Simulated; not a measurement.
# Quasiparticle gap of AgCSO3F3 (R-3), part 3 of 4

How far does one-shot GW move the PBE gap of AgCSO3F3 (R-3)?

PBE, then G0W0 on it, plane waves, PAW. Known limits of the many-body steps: finite bands, screening cutoff and k mesh; no spin-orbit coupling in G0W0; d shells not analysed.

So far. Step 3 (The PBE band structure): Over mesh and path the gap is 2.693 eV, from k = (0.000, 0.333, -0.333) to k = Γ. The least direct gap found is 3.335 eV, at k = Γ.

In doubt: one-shot GW on d or f shells is unsure, so the values of those runs are not to be relied on.

## (4) One-shot GW

G0W0 replaces the xc potential by a self-energy built once from the orbitals of the start. Levels are corrected in the window of bands that the input names, at points of the mesh.

This step: G0W0 on PBE, plane waves, PAW; PAW set soft_1.

The input, input.yaml:

```yaml
crystal:
  lattice:
    - [2.656, 1.533442315, 10.8866666667]
    - [-2.656, 1.533442315, 10.8866666667]
    - [0.0, -3.0668846299, 10.8866666667]
  atoms:
    - { symbol: Ag, position: [0.664832546, 0.664832546, 0.664832546] }
    - { symbol: Ag, position: [0.335167454, 0.335167454, 0.335167454] }
    - { symbol: C, position: [0.116461507, 0.116461507, 0.116461507] }
    - { symbol: C, position: [0.883538493, 0.883538493, 0.883538493] }
    - { symbol: S, position: [0.0590977777, 0.0590977777, 0.0590977777] }
    - { symbol: S, position: [0.9409022223, 0.9409022223, 0.9409022223] }
    - { symbol: O, position: [0.7831085878, 0.0394715722, 0.3215094394] }
    - { symbol: O, position: [0.3215094394, 0.7831085878, 0.0394715722] }
    - { symbol: O, position: [0.0394715722, 0.3215094394, 0.7831085878] }
    - { symbol: O, position: [0.2168914122, 0.9605284278, 0.6784905606] }
    - { symbol: O, position: [0.6784905606, 0.2168914122, 0.9605284278] }
    - { symbol: O, position: [0.9605284278, 0.6784905606, 0.2168914122] }
    - { symbol: F, position: [0.348794923, 0.1646414406, 0.8767344618] }
    - { symbol: F, position: [0.8767344618, 0.348794923, 0.1646414406] }
    - { symbol: F, position: [0.1646414406, 0.8767344618, 0.348794923] }
    - { symbol: F, position: [0.651205077, 0.8353585594, 0.1232655382] }
    - { symbol: F, position: [0.1232655382, 0.651205077, 0.8353585594] }
    - { symbol: F, position: [0.8353585594, 0.1232655382, 0.651205077] }
kpoints:
  mp_grid: { grid: [4, 4, 4] }
hamiltonian:
  xc: pbe
  pseudopotentials: { kind: paw, paw: { folder: soft_1 } }
scf:
  occupations: { method: fixed }
gw:
  n_empty_bands: 1000
  ecut_chi: 140.0
  qp_bands: [v4, c4]
  qp_kpoints: band_edges
  screening: { model: contour_deformation }
```

Started as:

```bash
> dft run input.yaml --threads 2 --pin off --max-ram 92160MiB --backend cuda --events-out ev --progress --plain --runs-dir out --devices 1 --max-vram 13GiB
```

Numbers of over 12 decimals in the logs are rounded to 6 here.

The program printed:

```text
GPUs: using 1 of 1 available (devices: 1).
[...]
GPU FFT provider: cuFFT
GPU libraries: cuBLAS 13.8.2, cuFFT 12.4.0, cuSOLVER 12.3.4
Crystal: 18 atoms, lattice volume = 266.037 Å³
Basis set: ecut = 420 eV, 5167 PW (Γ)
Bands: 86, of which v1, the nominal top of the filled ones, is band 68 counted from 1 (67 counted from 0)
Symmetry: 6 space group operations
[...]
k-points: 14 of 64
[...]
GPU buffer pool allocated for 512000 grid points (all kernels)
[...]
SCF iter   1: F=—  HF=-25749.829302 eV  |F-HF|=—  |Δ(HF+E_count)|=         —  Δρ=1.40e-1  dr2=6.44e1  ethr=3.10e-3  ⟨swp⟩=4.9  Hψ=4717  notcnv=0  defer=224
[...]
SCF iter  10: F=-25732.355148 eV  HF=-25732.355148 eV  |F-HF|=1.03e-8  |Δ(HF+E_count)|=   4.30e-7  Δρ=3.55e-6  dr2=3.04e-8  ethr=7.35e-11  ⟨swp⟩=15.0  Hψ=6264  notcnv=0
SCF 1 converged in 10 iterations: F = -25732.355148 eV  dr2 = 3.04e-8
[...]
the band table was solved once the SCF had ended and its energy, with any forces and stress, was formed, with the checks that follow a solve (4810 applications of the Hamiltonian). They found nothing against the state; the energy, forces and stress were not computed again (output.eigenvalues in the input reference)
[...]
G₀W₀ screening: q 1/14
[... further progress lines ...]
[...]
SCF converged after 10 iterations
Free energy (F): -25732.355148 eV
[...]
Internal energy: -25732.355148 eV  (E = F + TS)
E sigma→0 (E₀):  -25732.355148 eV
Fermi energy:    2.772704 eV
[...]
--- Band table (eV; the first three rows and the last of 14) ---
  k-point 0: bands = [... 64 lower, 2.1701, 2.1701, 2.2299, 2.2299, 5.5645, 8.5254, 8.6049, 9.1728, ... 14 higher]
  k-point 1: bands = [... 64 lower, 2.2123, 2.2856, 2.3302, 2.4170, 6.0665, 8.1323, 8.9147, 9.1860, ... 14 higher]
  k-point 2: bands = [... 64 lower, 2.2692, 2.3047, 2.4034, 2.7492, 6.9586, 7.0778, 9.2625, 9.2884, ... 14 higher]
  k-point 13: bands = [... 64 lower, 2.1711, 2.1711, 2.2301, 2.2301, 5.5870, 8.5071, 8.9569, 9.0181, ... 14 higher]
--- G₀W₀: contour deformation, 6 samples at zero and on the imaginary axis and 3 off it, 64 q-points, 1000 empty bands' worth ---
  eigenvalues of the whole cell's RPA ε∞ on this k-mesh (on a slab, of 1 + 4πα/V) = 2.2781, 2.4506, 2.4506; static W/v taken at q = 0 is 0.400753
  bands read: the sum over 1068 bands ends inside a degenerate multiplet in 1 slot, whose members it reads at an even weight; the widest, k=8: bands 1068 to 1069 (counted from 1) at 1/2 each
  gw.qp_kpoints: band_edges: 14 of 14 stored k-points solved, in 1 pass; an edge of the gap read off the rows below is read off those points alone
    ik  band        ε_KS         Σx   Σc(E_QP)       V_xc       Z   E_QP_lin       E_QP  E_QP is
     0    65      2.1701   -34.4300     4.7576   -28.1460  0.7709     0.5984     0.6438  root
     0    66      2.1701   -34.4300     4.7576   -28.1460  0.7709     0.5984     0.6438  root
     0    67      2.2299   -34.8702     4.9704   -28.3371  0.7683     0.6138     0.6672  root
     0    68      2.2299   -34.8702     4.9704   -28.3371  0.7683     0.6138     0.6672  root
     0    69      5.5645   -10.6982    -3.6945   -15.4227  0.8268     6.6025     6.5946  root
     0    70      8.5254    -6.9753    -3.4632   -11.6693  0.8525     9.7702     9.7563  root
     0    71      8.6049    -8.7140    -4.0196   -14.0106  0.8266     9.9034     9.8820  root
     0    72      9.1728    -9.9638    -4.3414   -15.8413  0.8153    10.7416    10.7088  root
     1    65      2.2123   -33.8831     4.7271   -27.6310  0.7721     0.6436     0.6873  root
     1    66      2.2856   -33.2002     4.6160   -27.0785  0.7730     0.7355     0.7800  root
     1    67      2.3302   -33.9345     4.7983   -27.6219  0.7710     0.7703     0.8158  root
     1    68      2.4170   -32.8882     4.6221   -26.7939  0.7731     0.9047     0.9447  root
     1    69      6.0665   -10.8257    -3.7811   -15.6765  0.8239     7.1458     7.1361  root
     1    70      8.1323    -9.3946    -4.2811   -14.8945  0.8223     9.3705     9.3511  root
     1    71      8.9147    -8.4300    -3.6597   -13.4854  0.8365    10.3313    10.3104  root
     1    72      9.1860    -9.9643    -4.1245   -15.6134  0.8179    10.7428    10.7107  root
     2    65      2.2692   -33.9248     4.7061   -27.7131  0.7713     0.7177     0.7636  root
     2    66      2.3047   -32.7765     4.5743   -26.7199  0.7743     0.7823     0.8223  root
     2    67      2.4034   -32.4615     4.4328   -26.5752  0.7762     0.9127     0.9499  root
     2    68      2.7492   -32.3089     4.5797   -26.3099  0.7755     1.2972     1.3299  root
     2    69      6.9586    -9.4497    -4.1318   -14.6809  0.8282     8.0699     8.0581  root
     2    70      7.0778   -10.8134    -3.9777   -15.9062  0.8178     8.2062     8.1929  root
     2    71      9.2625   -10.4102    -4.2439   -16.2457  0.8128    10.8918    10.8539  root
     2    72      9.2884   -10.5918    -4.0095   -16.2677  0.8119    10.9890    10.9548  root
     3    65      2.2151   -33.8812     4.7275   -27.6310  0.7721     0.6471     0.6923  root
     3    66      2.2779   -33.2681     4.6289   -27.1304  0.7727     0.7243     0.7692  root
     3    67      2.3315   -33.9015     4.7901   -27.5981  0.7711     0.7728     0.8182  root
     3    68      2.4154   -32.8856     4.6263   -26.7864  0.7730     0.9024     0.9425  root
     3    69      6.0689   -10.8370    -3.7769   -15.6831  0.8239     7.1478     7.1381  root
     3    70      8.1346    -9.4099    -4.2843   -14.9142  0.8222     9.3740     9.3545  root
     3    71      8.8997    -8.4194    -3.6713   -13.4791  0.8369    10.3092    10.2881  root
     3    72      9.1816   -10.0234    -4.0983   -15.6690  0.8174    10.7611    10.7289  root
     4    65      2.1883   -34.5386     4.8509   -28.1353  0.7705     0.5884     0.6360  root
     4    66      2.2898   -33.0285     4.6346   -26.9062  0.7733     0.7609     0.8020  root
     4    67      2.4091   -32.2505     4.3436   -26.4655  0.7773     0.9317     0.9677  root
     4    68      2.7727   -32.3776     4.5811   -26.3707  0.7759     1.3138     1.3468  root
     4    69      6.7738   -10.6154    -3.9419   -15.6587  0.8214     7.8870     7.8752  root
     4    70      7.4264    -9.7616    -4.1639   -15.0602  0.8239     8.5753     8.5610  root
     4    71      8.9770   -10.3743    -4.2920   -16.0588  0.8111    10.3962    10.3694  root
     4    72      9.3089   -10.6087    -4.0352   -16.3186  0.8117    11.0191    10.9836  root
[...]
12    69      6.7728   -10.6104    -3.9434   -15.6555  0.8214     7.8862     7.8744  root
    12    70      7.4318    -9.7703    -4.1665   -15.0697  0.8238     8.5790     8.5647  root
    12    71      8.9612   -10.3465    -4.2750   -16.0079  0.8119    10.3742    10.3475  root
    12    72      9.3219   -10.7107    -4.0190   -16.4244  0.8123    11.0531    11.0165  root
    13    65      2.1711   -34.4344     4.7586   -28.1495  0.7709     0.5994     0.6448  root
    13    66      2.1711   -34.4344     4.7586   -28.1495  0.7709     0.5994     0.6448  root
    13    67      2.2301   -34.8703     4.9705   -28.3372  0.7683     0.6140     0.6674  root
    13    68      2.2301   -34.8703     4.9705   -28.3372  0.7683     0.6140     0.6674  root
    13    69      5.5870   -10.7985    -3.6564   -15.4809  0.8265     6.6208     6.6129  root
    13    70      8.5071    -6.9202    -3.6152   -11.6513  0.8471     9.6380     9.6230  root
    13    71      8.9569    -9.9822    -4.1324   -15.6997  0.8221    10.5595    10.5420  root
    13    72      9.0181    -9.3478    -3.8863   -14.7276  0.8251    10.5370    10.5115  root
```

Wall time 6.1 min (1 × NVIDIA H100 80GB HBM3 (shared by 6 runs) with 2 threads of AMD EPYC 7R13 (Zen 3), shared host); peak memory 5.5 GiB.

Numbers from this step:

```
bands summed                                    : 1068
RPA ε∞ on this mesh (eigenvalues)               : 2.278, 2.451, 2.451
plane waves in the screening matrix             : 987
q-points in the mesh                            : 64
G0W0 gap over the corrected points              : 5.248 eV
k of the valence top                            : 0, 0.25, -0.5
k of the conduction bottom                      : 0, 0, 0
starting gap on the mesh                        : 2.792 eV
Z at the valence top                            : 0.7759
Z at the conduction bottom                      : 0.8268
least direct G0W0 gap over the corrected points : 5.927 eV
```

Over all 14 irreducible mesh points the G0W0 gap is 5.248 eV, from k = (0.000, 0.250, -0.500) to k = Γ. The PBE gap of this run on the mesh is 2.792 eV. The two states that bound the G0W0 gap lie that far apart at the start, so the correction of the gap is 5.248 − 2.792 = +2.456 eV. The start of this run differs from the step before in mesh (6×6×6 and 4×4×4).

Labels follow the order of the start: v1 is the top filled band, c1 the lowest empty one; levels that stay degenerate share a row, the window can cut a multiplet, doubted levels are not marked in this list, bands outside the window were not corrected, and the list may be a part of the corrected levels. Levels before and after the correction, in eV, zero at the valence-band top of each column:

|  | conduction bottom | valence top |
| --- | --- | --- |
| Kohn-Sham | 2.79 | 0.00 |
| G0W0 | 5.25 | 0.00 |

|  | level | occupation | energy (eV) |
| --- | --- | --- | --- |
| Kohn-Sham | Γ v3 | 2 | -0.603 |
| Kohn-Sham | Γ v2-v1 | 2 | -0.543 |
| Kohn-Sham | Γ c1 | 0 | 2.792 |
| Kohn-Sham | Γ c2 | 0 | 5.753 |
| Kohn-Sham | Γ c3 | 0 | 5.832 |
| Kohn-Sham | (0 0.25 -0.5) v3 | 2 | -0.483 |
| Kohn-Sham | (0 0.25 -0.5) v2 | 2 | -0.364 |
| Kohn-Sham | (0 0.25 -0.5) v1 | 2 | 0.000 |
| Kohn-Sham | (0 0.25 -0.5) c1 | 0 | 4.001 |
| Kohn-Sham | (0 0.25 -0.5) c2 | 0 | 4.654 |
| Kohn-Sham | (0 0.25 -0.5) c3 | 0 | 6.204 |
| G0W0 | Γ v3 | 2 | -0.703 |
| G0W0 | Γ v2-v1 | 2 | -0.680 |
| G0W0 | Γ c1 | 0 | 5.248 |
| G0W0 | Γ c2 | 0 | 8.409 |
| G0W0 | Γ c3 | 0 | 8.535 |
| G0W0 | (0 0.25 -0.5) v3 | 2 | -0.545 |
| G0W0 | (0 0.25 -0.5) v2 | 2 | -0.379 |
| G0W0 | (0 0.25 -0.5) v1 | 2 | 0.000 |
| G0W0 | (0 0.25 -0.5) c1 | 0 | 6.528 |
| G0W0 | (0 0.25 -0.5) c2 | 0 | 7.214 |
| G0W0 | (0 0.25 -0.5) c3 | 0 | 9.023 |

The parts of the quasiparticle energy for the two states that bound the G0W0 gap, in eV on the run's own scale (QP = start + Σx + Σc − Vxc, with Σc at the quasiparticle energy):

| edge | k | band | start | Σx | Σc | Vxc | Z | QP |
| --- | --- | --- | --- | --- | --- | --- | --- | --- |
| valence top | (0.000, 0.250, -0.500) | 68 | 2.773 | −32.378 | 4.581 | −26.371 | 0.776 | 1.347 |
| conduction bottom | Γ | 69 | 5.564 | −10.698 | −3.695 | −15.423 | 0.827 | 6.595 |

[end of part 3 of 4]

[Paths, hosts, dates, memory and timing lines, banners, echoed tables and standing remarks are left out of the program output.]

[Logs are printed without paths, hosts, clocks, repeated set-up lines and the standing remarks that a program may print on its own settings, such as how far it seeks lower states.]

[Runs of the session that timed out or met a known fault of the program may be left out.]

[Cells called generated may have been cut or substituted from an entry of the Crystallography Open Database or the Materials Project.]

[Hosts, paths, dates, database ids (printed as entryN), source tags and the programs' standing remarks are cut or masked in the printed files.]

[Where an RPA ε∞ is given, it is that of the G0W0 mesh and is not shown converged in it. Names of k-points follow the symmetry that the program found, which can be lower than the space group named. Band edges on a path are those of the sampled points; other points can move an edge, and change direct to indirect where valleys lie close.]

[Hybrid gaps are those of their k-mesh and are not shown converged in it.]
